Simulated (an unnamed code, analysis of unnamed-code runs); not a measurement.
## The hydrogen interstitial H_i (bond centre, by N) in GaN (F-43m) at charge 0

How does the lattice of GaN (F-43m) respond to H_i (bond centre, by N) at charge 0, and which states lie at the filling edge? The model is a cell of 54 host atoms with 1 H put in.

Method: plane-wave PAW DFT, PBE; relaxation and single points of a defect supercell, in the unnamed code.

## 1. The starting structure

The cell holds 55 atoms: 27 Ga, 27 N and 1 H. Its edges and angles: a = 9.650 Å, b = 9.650 Å, c = 9.650 Å, α = 60.0°, β = 60.0°, γ = 60.0°. It derives from GaN (space group F-43m). Nearest the centre at fractional (0.375, 0.542, 0.375): H55 at 0.00 Å, Ga33 at 0.98 Å, N28 at 0.98 Å, N34 at 2.48 Å, N16 at 2.48 Å, N32 at 2.48 Å, Ga29 at 2.48 Å, Ga45 at 2.48 Å.

Structure file:

```xyz
55
Lattice="0.0000 6.8233 6.8233 6.8233 0.0000 6.8233 6.8233 6.8233 0.0000" Properties=species:S:1:pos:R:3 pbc="T T T"
Ga    0.0000    0.0000    0.0000
N     1.1372    1.1372    1.1372
Ga    2.2744    2.2744    0.0000
N     3.4116    3.4116    1.1372
Ga    4.5488    4.5488    0.0000
N     5.6861    5.6861    1.1372
Ga    2.2744    0.0000    2.2744
N     3.4116    1.1372    3.4116
Ga    4.5488    2.2744    2.2744
N     5.6861    3.4116    3.4116
Ga    6.8233    4.5488    2.2744
N     7.9605    5.6861    3.4116
Ga    4.5488    0.0000    4.5488
N     5.6861    1.1372    5.6861
Ga    6.8233    2.2744    4.5488
N     7.9605    3.4116    5.6861
Ga    9.0977    4.5488    4.5488
N    10.2349    5.6861    5.6861
Ga    0.0000    2.2744    2.2744
N     1.1372    3.4116    3.4116
Ga    2.2744    4.5488    2.2744
N     3.4116    5.6861    3.4116
Ga    4.5488    6.8233    2.2744
N     5.6861    7.9605    3.4116
Ga    2.2744    2.2744    4.5488
N     3.4116    3.4116    5.6861
Ga    4.5488    4.5488    4.5488
N     5.6861    5.6861    5.6861
Ga    6.8233    6.8233    4.5488
N     7.9605    7.9605    5.6861
Ga    4.5488    2.2744    6.8233
N     5.6861    3.4116    7.9605
Ga    6.8233    4.5488    6.8233
N     7.9605    5.6861    7.9605
Ga    9.0977    6.8233    6.8233
N    10.2349    7.9605    7.9605
Ga    0.0000    4.5488    4.5488
N     1.1372    5.6861    5.6861
Ga    2.2744    6.8233    4.5488
N     3.4116    7.9605    5.6861
Ga    4.5488    9.0977    4.5488
N     5.6861   10.2349    5.6861
Ga    2.2744    4.5488    6.8233
N     3.4116    5.6861    7.9605
Ga    4.5488    6.8233    6.8233
N     5.6861    7.9605    7.9605
Ga    6.8233    9.0977    6.8233
N     7.9605   10.2349    7.9605
Ga    4.5488    4.5488    9.0977
N     5.6861    5.6861   10.2349
Ga    6.8233    6.8233    9.0977
N     7.9605    7.9605   10.2349
Ga    9.0977    9.0977    9.0977
N    10.2349   10.2349   10.2349
H     6.2547    5.1174    6.2547
```

Known beforehand: the electronic dielectric constant, 6.00, and the static one, 10.56, computed on the host (DFPT, PBEsol, on the r2SCAN cell), and a cell off the functional's own equilibrium shifts the ionic part.

The cell's shortest repeat is 9.6 Å.

The total moment is held at 1 μB.

## 2. Geometry, PBE

Random displacements of about 0.05 Å break the site symmetry at the start, so that the relaxation can reach a distorted minimum if there is one. Forces are taken at the zone centre alone. The electron count is odd, so at least one spin is unpaired; this run locks the moment at 1 μB.

Input file q0_M1.relax_smeared/input.yaml:

```yaml
crystal:
  lattice:
    - [0.0, 2.27442012, 2.27442012]
    - [2.27442012, 0.0, 2.27442012]
    - [2.27442012, 2.27442012, 0.0]
  atoms:
    - { symbol: Ga, position: [0.0, 0.0, 0.0] }
    - { symbol: "N", position: [0.25, 0.25, 0.25] }
  supercell: [3, 3, 3]
  defects: [{ interstitial: { symbol: H, position: [0.375, 0.541667, 0.375] } }]
basis:
  ecutwfc: 420
  xc_grid: 2
hamiltonian:
  xc: pbe
  pseudopotentials: { kind: paw, paw: { folder: soft_1 } }
kpoints:
  mp_grid: { grid: [1, 1, 1] }
magnetization:
  spin_polarized: true
  initial_magnetization: 1
  spin_locking: { lock_magnetization: hard }
scf:
  occupations: { method: fermi_dirac, width: 0.01 }
  max_iter: 80
output:
  forces: true
  charged_corrections: { epsilon: 6.0, static_epsilon: 10.56 }
relax:
  f_tol: 0.01
  max_steps: 80
  random_displacement: { amplitude: 0.05, seed: 4795 }
checkpoint:
  write: "../q0_M1.relax_smeared.run"
  compress: false
  write_wavefunctions: true
  write_every: 100000
```

Command:

```bash
$ dft run input.yaml --threads 4 --pin off --max-ram 7536MiB --backend cpu --events-out ev --progress --plain --runs-dir out
```

Numbers of over 12 decimals in the logs are rounded to 6 here.

The log of the run:

```text
[... repeated set-up lines and file paths are left out, and long positions are rounded to six places ...]
Engine: dft, aarch64-unknown-linux-gnu
Pseudopotentials: kind: paw
Pseudopotential: Ga, paw, valence charge 13, recommended cutoff 420 eV (normal), soft_1/Ga.paw
Pseudopotential: N, paw, valence charge 5, recommended cutoff 420 eV (normal), soft_1/N.paw
Pseudopotential: H, paw, valence charge 1, recommended cutoff 420 eV (normal), soft_1/H.paw
Functional definition: PBE
  parameter kappa = 0.804
  parameter beta = 0.066725
  exchange = pbe_x(kappa = kappa, mu = beta*pi^2/3)
  correlation = pbe_c(beta = beta)
Crystal: 55 atoms, lattice volume = 635.339 Å³
Basis set: ecut = 420 eV, 12387 PW (Γ), exchange–correlation on 144×144×144 points (8 copies of the dense FFT grid, shifted against one another)
Bands: 299, of which v1, the nominal top of the filled ones, is band 244 counted from 1 (243 counted from 0)
Symmetry: 1 space group operations
k-points: 1
Non-local potential: Ga, projectors of the file, l = 0: 2, l = 1: 2, l = 2: 3, l = 3: 1
Non-local potential: N, projectors of the file, l = 0: 2, l = 1: 2, l = 2: 1
Non-local potential: H, projectors of the file, l = 0: 2, l = 1: 1
PAW form: soft (Blöchl's): semilocal exchange-correlation on the pseudo side does not see the compensation charge
PAW one-centre angular grid: Ga, 590 points (default); XC on 64 Gauss nodes
PAW one-centre angular grid: N, 110 points (default); XC on 64 Gauss nodes
PAW one-centre angular grid: H, 110 points (default); XC on 64 Gauss nodes
Initial density: superposition of atomic densities (chi_scale 0.1, normalization cell, long waves kept (reshape's long-wave potential 0.03 eV rms))
Starting moments: Σ|m| = 1 μB on 55 of 55 sites
Initial wavefunctions: pseudopotential atomic-orbital guess
Functional: x = pbe(κ = 0.804, μ = 0.219515), c = pbe(β = 0.066725)
SCF iter   1: F=—  HF=-112550.347505 eV  |F-HF|=—  |Δ(HF+E_count)|=         —  Δρ=5.88e-2 (↑5.63e-2 ↓5.88e-2)  dr2=7.58e1  dr2_m=2.80e-2  M=1.000 μB ∫|m|=1.069 μB  β_m=0.30  ethr=3.10e-3  ⟨swp⟩=6.0  Hψ=2219  notcnv=0  defer=72
preconditioner: auto → Resta (q_TF=auto, 2.610 Å⁻¹)  ε∞=4.8  [insulator: Δε(μ)=2.201 eV  Ē_g=16.689 eV  σ=0.010 eV  W_gap=1.00  n_scr=180 (ndim 8)  ℏωp=32.5 eV  f_vac=0.000  D(μ)=0.00/eV (n_scr^D=0)  ε∞_Penn≈4.8]
spin=Collinear: Resta preconditioning applied to the charge; magnetization (m = ρ↑ − ρ↓) channel mixes plain (no charge-response kernel on spin).
SCF iter   2: F=—  HF=-112535.362567 eV  |F-HF|=—  |Δ(HF+E_count)|=    1.50e1  Δρ=3.55e-2 (↑3.34e-2 ↓3.55e-2)  dr2=2.39e1  dr2_m=1.43e-2  M=1.000 μB ∫|m|=1.078 μB  β_m=0.48  ethr=3.10e-3  ⟨swp⟩=2.0  Hψ=819  notcnv=0  defer=103
SCF iter   3: F=—  HF=-112529.704000 eV  |F-HF|=—  |Δ(HF+E_count)|=    5.66e0  Δρ=1.17e-2 (↑1.10e-2 ↓1.17e-2)  dr2=2.07e0  dr2_m=1.51e-3  M=1.000 μB ∫|m|=1.107 μB  β_m=0.69  ethr=3.10e-3  ⟨swp⟩=4.0  Hψ=999  notcnv=0  defer=103
SCF iter   4: F=—  HF=-112529.444692 eV  |F-HF|=—  |Δ(HF+E_count)|=   2.59e-1  Δρ=1.98e-3 (↑1.98e-3 ↓1.96e-3)  dr2=9.92e-2  dr2_m=3.21e-5  M=1.000 μB ∫|m|=1.132 μB  β_m=0.69  ethr=4.24e-4  ⟨swp⟩=3.0  Hψ=1192  notcnv=0  defer=100
SCF iter   5: F=—  HF=-112529.459496 eV  |F-HF|=—  |Δ(HF+E_count)|=   1.48e-2  Δρ=1.46e-3 (↑1.45e-3 ↓1.46e-3)  dr2=2.98e-2  dr2_m=7.84e-6  M=1.000 μB ∫|m|=1.134 μB  β_m=0.79  ethr=2.04e-5  ⟨swp⟩=3.0  Hψ=998  notcnv=0  defer=100
SCF iter   6: F=—  HF=-112529.478489 eV  |F-HF|=—  |Δ(HF+E_count)|=   1.90e-2  Δρ=3.73e-4 (↑3.67e-4 ↓3.73e-4)  dr2=3.37e-3  dr2_m=5.71e-7  M=1.000 μB ∫|m|=1.135 μB  β_m=0.82  ethr=6.12e-6  ⟨swp⟩=4.0  Hψ=1005  notcnv=0  defer=100
SCF iter   7: F=—  HF=-112529.480735 eV  |F-HF|=—  |Δ(HF+E_count)|=   2.25e-3  Δρ=1.75e-4 (↑1.75e-4 ↓1.67e-4)  dr2=7.36e-4  dr2_m=4.40e-7  M=1.000 μB ∫|m|=1.135 μB  β_m=0.70  ethr=6.91e-7  ⟨swp⟩=3.0  Hψ=998  notcnv=0  defer=100
SCF iter   8: F=—  HF=-112529.481132 eV  |F-HF|=—  |Δ(HF+E_count)|=   3.98e-4  Δρ=4.06e-5 (↑4.06e-5 ↓4.01e-5)  dr2=2.77e-5  dr2_m=1.78e-8  M=1.000 μB ∫|m|=1.135 μB  β_m=0.85  ethr=1.51e-7  ⟨swp⟩=2.0  Hψ=1084  notcnv=0  defer=100
SCF iter   9: F=—  HF=-112529.481183 eV  |F-HF|=—  |Δ(HF+E_count)|=   5.09e-5  Δρ=1.46e-5 (↑1.46e-5 ↓1.44e-5)  dr2=4.75e-6  dr2_m=2.50e-9  M=1.000 μB ∫|m|=1.135 μB  β_m=0.73  ethr=5.68e-9  ⟨swp⟩=2.0  Hψ=985  notcnv=0  defer=100
SCF iter  10: F=-112529.481183 eV  HF=-112529.481183 eV  |F-HF|=1.23e-7  |Δ(HF+E_count)|=   4.95e-7  Δρ=3.83e-6 (↑3.83e-6 ↓3.80e-6)  dr2=2.44e-7  dr2_m=5.56e-10  M=1.000 μB ∫|m|=1.135 μB  ethr=5.13e-10  ⟨swp⟩=5.0  Hψ=1914  notcnv=0
SCF 1 converged in 10 iterations: F = -112529.481183 eV  dr2 = 2.44e-7
  greatest PAW one-centre occupation: 0.996 electrons in one spin orbital (limit 2), on the Ga atom at site 32 (counted from 0), in its partial waves of l = 2
relax step   1: F+E_penalty+E_count = -112529.48118291 eV  Δ(F+E_penalty+E_count) = +0.000e0 eV  max|allowed force component| = 2.683e1 eV/Å  Δτ_max = 0.0000 Å  (10 SCF iters, dr2 threshold 2.50e-6 eV, accepted)
[... the SCF cycles and remarks between the steps are left out from here to the last step ...]
relax step   2: F+E_penalty+E_count = -112536.40205420 eV  Δ(F+E_penalty+E_count) = -6.921e0 eV  max|allowed force component| = 1.011e1 eV/Å  Δτ_max = 0.1217 Å  (6 SCF iters, dr2 threshold 1.00e-4 eV, accepted)
relax step   3: F+E_penalty+E_count = -112538.96345737 eV  Δ(F+E_penalty+E_count) = -2.561e0 eV  max|allowed force component| = 4.160e0 eV/Å  Δτ_max = 0.1468 Å  (6 SCF iters, dr2 threshold 1.00e-4 eV, accepted)
relax step   4: F+E_penalty+E_count = -112540.03880069 eV  Δ(F+E_penalty+E_count) = -1.075e0 eV  max|allowed force component| = 8.846e-1 eV/Å  Δτ_max = 0.2000 Å  (6 SCF iters, dr2 threshold 1.00e-4 eV, accepted)
relax step   5: F+E_penalty+E_count = -112540.12990080 eV  Δ(F+E_penalty+E_count) = -9.110e-2 eV  max|allowed force component| = 5.285e-1 eV/Å  Δτ_max = 0.1169 Å  (5 SCF iters, dr2 threshold 4.89e-5 eV, accepted)
relax step   6: F+E_penalty+E_count = -112540.14740392 eV  Δ(F+E_penalty+E_count) = -1.750e-2 eV  max|allowed force component| = 9.568e-2 eV/Å  Δτ_max = 0.0366 Å  (5 SCF iters, dr2 threshold 1.75e-5 eV, accepted)
relax step   7: F+E_penalty+E_count = -112540.14069425 eV  Δ(F+E_penalty+E_count) = +6.710e-3 eV  max|allowed force component| = 2.081e-1 eV/Å  Δτ_max = 0.0788 Å  (7 SCF iters, dr2 threshold 5.72e-7 eV, rejected (line search))
relax step   8: F+E_penalty+E_count = -112540.14880613 eV  Δ(F+E_penalty+E_count) = -1.402e-3 eV  max|allowed force component| = 1.992e-2 eV/Å  Δτ_max = 0.0394 Å  (8 SCF iters, accepted)
relax step   9: F+E_penalty+E_count = -112540.14975439 eV  Δ(F+E_penalty+E_count) = -9.483e-4 eV  max|allowed force component| = 1.777e-2 eV/Å  Δτ_max = 0.0806 Å  (8 SCF iters, accepted)
relax step  10: F+E_penalty+E_count = -112540.14855231 eV  Δ(F+E_penalty+E_count) = +1.202e-3 eV  max|allowed force component| = 2.471e-1 eV/Å  Δτ_max = 0.1463 Å  (8 SCF iters, rejected (line search))
relax step  11: F+E_penalty+E_count = -112540.15037415 eV  Δ(F+E_penalty+E_count) = -6.198e-4 eV  max|allowed force component| = 1.105e-2 eV/Å  Δτ_max = 0.0629 Å  (8 SCF iters, accepted)
relax step  12: F+E_penalty+E_count = -112540.15022690 eV  Δ(F+E_penalty+E_count) = +1.473e-4 eV  max|allowed force component| = 7.333e-2 eV/Å  Δτ_max = 0.0746 Å  (8 SCF iters, rejected (line search))
relax step  13: F+E_penalty+E_count = -112540.15051686 eV  Δ(F+E_penalty+E_count) = -1.427e-4 eV  max|allowed force component| = 1.726e-3 eV/Å  Δτ_max = 0.0265 Å  (7 SCF iters, accepted)
relax step  14: F+E_penalty+E_count = -112540.15050640 eV  Δ(F+E_penalty+E_count) = +1.046e-5 eV  max|allowed force component| = 2.011e-2 eV/Å  Δτ_max = 0.0272 Å  (6 SCF iters, rejected (line search))
SCF iter   1: F=—  HF=-112540.150156 eV  |F-HF|=—  |Δ(HF+E_count)|=         —  Δρ=2.42e-4 (↑2.25e-4 ↓2.42e-4)  dr2=4.58e-4  dr2_m=7.90e-7  M=1.000 μB ∫|m|=1.131 μB  β_m=0.30  ethr=8.96e-7  ⟨swp⟩=6.0  Hψ=1666  notcnv=0  defer=25
SCF iter   2: F=—  HF=-112540.150121 eV  |F-HF|=—  |Δ(HF+E_count)|=   3.52e-5  Δρ=1.72e-4 (↑1.60e-4 ↓1.72e-4)  dr2=2.23e-4  dr2_m=4.01e-7  M=1.000 μB ∫|m|=1.131 μB  β_m=0.64  ethr=9.41e-8  ⟨swp⟩=2.0  Hψ=696  notcnv=0  defer=25
SCF iter   3: F=—  HF=-112540.150112 eV  |F-HF|=—  |Δ(HF+E_count)|=   8.74e-6  Δρ=2.20e-5 (↑2.14e-5 ↓2.20e-5)  dr2=9.38e-6  dr2_m=4.27e-9  M=1.000 μB ∫|m|=1.131 μB  β_m=0.62  ethr=4.57e-8  ⟨swp⟩=2.0  Hψ=986  notcnv=0  defer=25
SCF iter   4: F=—  HF=-112540.150528 eV  |F-HF|=—  |Δ(HF+E_count)|=   4.16e-4  Δρ=7.77e-6 (↑7.59e-6 ↓7.77e-6)  dr2=1.28e-6  dr2_m=9.13e-10  M=1.000 μB ∫|m|=1.131 μB  β_m=0.79  ethr=1.93e-9  ⟨swp⟩=2.0  Hψ=983  notcnv=0  defer=25
SCF iter   5: F=—  HF=-112540.150528 eV  |F-HF|=—  |Δ(HF+E_count)|=   1.49e-7  Δρ=3.13e-6 (↑3.13e-6 ↓3.08e-6)  dr2=2.29e-7  dr2_m=2.61e-10  M=1.000 μB ∫|m|=1.131 μB  β_m=0.72  ethr=2.63e-10  ⟨swp⟩=2.0  Hψ=983  notcnv=0  defer=25
SCF iter   6: F=-112540.150528 eV  HF=-112540.150528 eV  |F-HF|=3.06e-10  |Δ(HF+E_count)|=   1.84e-8  Δρ=9.85e-7 (↑9.74e-7 ↓9.85e-7)  dr2=2.48e-8  dr2_m=4.68e-11  M=1.000 μB ∫|m|=1.131 μB  ethr=2.05e-11  ⟨swp⟩=4.0  Hψ=1906  notcnv=0
SCF 15 converged in 6 iterations: F = -112540.150528 eV  dr2 = 2.48e-8
relax step  15: F+E_penalty+E_count = -112540.15052826 eV  Δ(F+E_penalty+E_count) = -1.140e-5 eV  max|allowed force component| = 8.498e-3 eV/Å  Δτ_max = 0.0134 Å  (6 SCF iters, accepted)
NSCF: frozen V_eff on 1 k-points
the band table was solved once a step of the walk had ended and its energy, with any forces and stress, was formed, with the checks that follow a solve (2149 applications of the Hamiltonian). They found nothing against the state; [...]
SCF converged after 6 iterations
Stability checked in part: among states of this total moment the steps that led to this state did not find it unstable. No probe was made; neither looks for a lower state of another moment (fixed_total_moment; see scf.lower_state_search)
Magnetization: 1.0000 μB (244.0000 up, 243.0000 down)
Absolute magnetization: 1.0583 μB (∫|ρ↑−ρ↓|, with the PAW one-centre terms)
Spin contamination: 0.0002 ħ² per cell (⟨S²⟩ above its minimum at these occupations)
Per-site moments (μB) at R_I (Å): [(0.00356978, 0.811570), (0.014394, 0.811050), (0.00306718, 0.792087), [... 52 left out ...]
Free energy (F): -112540.150528 eV
Harris-Foulkes:  -112540.150528 eV  (|F-HF|=3.06e-10)
Internal energy: -112540.150528 eV  (E = F + TS)
E sigma→0 (E₀):  -112540.150528 eV
Fermi energy:    10.819880 (↑ 11.650939, ↓ 10.134613) eV
--- Per-component energies (eV) ---
  E_band       = -297.547264
  E_kinetic    = 6523.884903
  E_local      = -38960.936914  (includes V_loc(G=0)·N_el)
  E_nonlocal   = -1474.168006
  E_hartree    = 24471.795034
  E_xc         = -3305.574157
  E_vxc        = -3539.105233  (∫ρ·V_xc dr)
  E_paw        = -57373.722161  (= ΣΔE_a)
  E_vpaw       = -11790.833129  (= ΣTr[D̂ρ^β])
  E_aug_tail   = 0.019094  (compensation charges beyond the density's cutoff)
  E_ewald      = -42421.448322
  E_smearing   = -0.000000  (= −TS)
  E_closure    = -0.000000  (closes the sum)
  Σ components = -112540.150528   (vs F -112540.150528, Δ=0.00e0)
--- Forces (eV/Å), atoms counted from 1 ---
  atom   1  Ga    -0.00087134     0.00123728    -0.00027518
  atom   2  N      0.00052412    -0.00058840     0.00285204
  [... 13 atoms left out ...]
  atom  16  N      0.00117617     0.00122956     0.00028089
  [... 10 atoms left out ...]
  atom  27  Ga     0.00395911     0.00849652     0.00264462
  atom  28  N      0.00108761     0.00226061    -0.00226727
  atom  29  Ga    -0.00685325    -0.00607849     0.00715996
  [... 2 atoms left out ...]
  atom  32  N     -0.00298250    -0.00089795     0.00069751
  atom  33  Ga     0.00533297     0.00470953    -0.00347379
  atom  34  N      0.00117690    -0.00081809    -0.00170994
  atom  35  Ga    -0.00175335    -0.00266976     0.00303877
  [... 9 atoms left out ...]
  atom  45  Ga     0.00470893    -0.00223243    -0.00807620
  [... 9 atoms left out ...]
  atom  55  H     -0.00216063     0.00220645    -0.00193843
  max |Σ_I F_I| component: 1.28e-4 eV/Å
--- Band table (eV) ---
  k-point 0 ↑: bands = ["-6.9391", "-6.3629", "-6.0008", "-5.9654", [... 291 left out ...] "17.9170", "18.9652", "19.1425", "19.2166"]
  k-point 0 ↓: bands = ["-6.9149", "-6.3383", "-5.9806", "-5.9464", [... 291 left out ...] "17.9798", "19.0078", "19.1831", "19.2597"]
--- Relaxed structure (15 steps of the walk, 11 accepted, 0 SCFs on fresh bases) ---
  F+E_penalty+E_count = -112540.15052826 eV   max|allowed force component| = 8.498e-3 eV/Å
  atoms:
    - { symbol: Ga, position: [-0.000927, 0.000934, 0.000362] }
    - { symbol: N, position: [0.082576, 0.085556, 0.082678] }
    [... 13 atoms left out ...]
    - { symbol: N, position: [0.077333, 0.754055, 0.418974] }
    [... 10 atoms left out ...]
    - { symbol: Ga, position: [0.331912, 0.321906, 0.331913] }
    - { symbol: N, position: [0.432671, 0.380377, 0.421056] }
    - { symbol: Ga, position: [0.331791, 0.332846, 0.670347] }
    [... 2 atoms left out ...]
    - { symbol: N, position: [0.414589, 0.753409, 0.084201] }
    - { symbol: Ga, position: [0.308708, 0.731102, 0.318273] }
    - { symbol: N, position: [0.416432, 0.754053, 0.418975] }
    - { symbol: Ga, position: [0.331147, 0.667658, 0.670236] }
    [... 9 atoms left out ...]
    - { symbol: Ga, position: [0.681041, 0.321918, 0.331907] }
    [... 9 atoms left out ...]
    - { symbol: H, position: [0.412309, 0.501880, 0.340225] }
```

Elapsed: 3.5 min, on 4 threads of Arm Neoverse V1, shared host; peak memory 1.5 GiB; 11 min of CPU time.

The steps of the relaxation:

```csv
step,energy less that of the first step (eV),largest force component (eV/Å)
1,0.0000,26.8339
2,-6.9209,10.1082
3,-9.4823,4.1596
4,-10.5576,0.8846
5,-10.6487,0.5285
6,-10.6662,0.0957
7,-10.6595,0.2081
8,-10.6676,0.0199
9,-10.6686,0.0178
10,-10.6674,0.2471
11,-10.6692,0.0111
12,-10.6690,0.0733
13,-10.6693,0.0017
14,-10.6693,0.0201
15,-10.6693,0.0085
```

Relaxation steps 7, 10, 12, 14 were tried and not accepted.

The atoms that moved most (Å, from the sites as typed, ahead of the random displacement, the mean shift of all atoms taken out):

```csv
atom,dx,dy,dz,length
Ga33,0.339,-0.271,0.271,0.512
H55,-0.507,0.017,-0.017,0.507
N28,-0.216,0.139,-0.139,0.292
Ga27,-0.086,-0.020,-0.088,0.124
Ga45,-0.086,0.088,0.020,0.124
Ga19,0.020,-0.046,0.046,0.069
Ga3,0.041,-0.037,0.013,0.056
Ga21,0.041,-0.013,0.037,0.056
```

The largest force component ends at 0.0085 eV/Å, within the tolerance of 0.01 eV/Å. The energy fell by 10.67 eV, counted from the randomly displaced start.

Neighbours of H55 at the end:

```csv
atom,distance (Å)
N28,1.015
Ga33,1.862
Ga27,2.274
Ga45,2.275
N32,2.449
Ga29,2.647
N16,2.911
N34,2.911
N26,2.948
N44,2.948
```

(Part 1 of 2 ends here.)

[Logs are printed without paths, hosts, clocks, repeated set-up lines and the standing remarks that a program may print on its own settings, such as how far it seeks lower states.]

[Hosts, paths, dates, database ids (printed as entryN), source tags and the programs' standing remarks are cut or masked in the printed files.]

[A defect's name tells the site on which it was built; relaxed atoms can leave that site.]

[For some hosts the program warned that the k-mesh of the response run may be too coarse for force constants and the static dielectric constant; such warnings are not shown here.]
